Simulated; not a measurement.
# Calculated records

## Li2In: spectral function in the small cell's zone

It takes space group Cmcm (No. 63, orthorhombic). Conventional cell: a = 4.693 Å, b = 10.060 Å, c = 4.680 Å, α = 90.00°, β = 90.00°, γ = 90.00°. In has 6 Li at 2.81 to 2.94 Å and 2 In at 2.93 Å nearest. Nearest to Li lie 6 Li at 2.81 to 2.95 Å and 2 In at 2.94 Å. Li has 4 Li at 2.81 to 2.89 Å and 4 In at 2.81 to 2.90 Å nearest. Farther neighbours are not listed.

| Item | Value |
| --- | --- |
| method | DFT, r2SCAN, plane-wave PAW, default files, scalar-relativistic (and 1 further level or step) |
| program | unnamed code |
| settings of one run | cutoff 500 eV, 8×8×8 k-mesh, Fermi-Dirac occupations, smearing width 0.05 eV, photon energies (21.2, 150, 400, 1486.7, 9251.7) eV, gaussian fwhm 0.3 eV, lorentzian fwhm at zero 0.1 eV, lorentzian slope 0.03 eV per eV, sample temperature 77 K, light unpolarised, analyser angle 90 deg from the beam (unpolarised) or the polarisation (linear), emission gaussian fwhm 0.2 eV, DOS k mesh 12×12×10, DOS method tetrahedron, spectral half width 0.05 eV, supercell matrix ([-1, 1, -1], [2, 1, 2], [1, 0, -1]), paw |
| cost | 2 runs, 36 s in all on 4 threads of Arm Neoverse V2, shared host (the runs of this entry) |
| notes | At 1486.7 eV the valence spectrum has its highest listed peaks within 13 eV at 1.1 eV (In 5p) and 7.1 eV (In 5s), and the deeper In 4d line at 14.7 eV is higher still (without the spin–orbit splitting that a measurement shows). Spin–orbit coupling is left out, which matters for the heavy atoms here. |
| least gap of the main run, on its meshes and path | under 0.05 eV or none |
| weight of the stored levels near the edges (6 eV each way at most) held by levels of under half a state | 42 %, in 4.7 levels a point |
| strongest listed peak within 13 eV of the zero, at 1486.7 eV | 1.1 eV binding, mostly In 5p |
| strongest listed peak within 13 eV of the zero, at 21.2 eV | 1.1 eV binding, mostly In 5p |

In Li2In, 18 % of the unfolded weight of the stored levels near the edges (6 eV each way at most) lies in levels of weight 0.8 or more, which follow one band of the small cell, and 42 % in levels under 0.5; close or degenerate levels can share a band's weight without a visible splitting, and the cell has no clear gap on its mesh. At 21.2 eV the valence spectrum has its highest listed peaks within 10.8 eV at 1.1 eV (In 5p), 2.5 eV (In 5p), 4.2 eV (In 5p) and 7.2 eV (Li 2s).

[Hosts, paths, dates, database ids (printed as entryN), source tags and the programs' standing remarks are cut or masked in the printed files.]

[Maps of the electrostatic potential energy from the program leave out the sawtooth potential of an applied field or a dipole correction, so their vacuum need not be flat; work functions include it.]
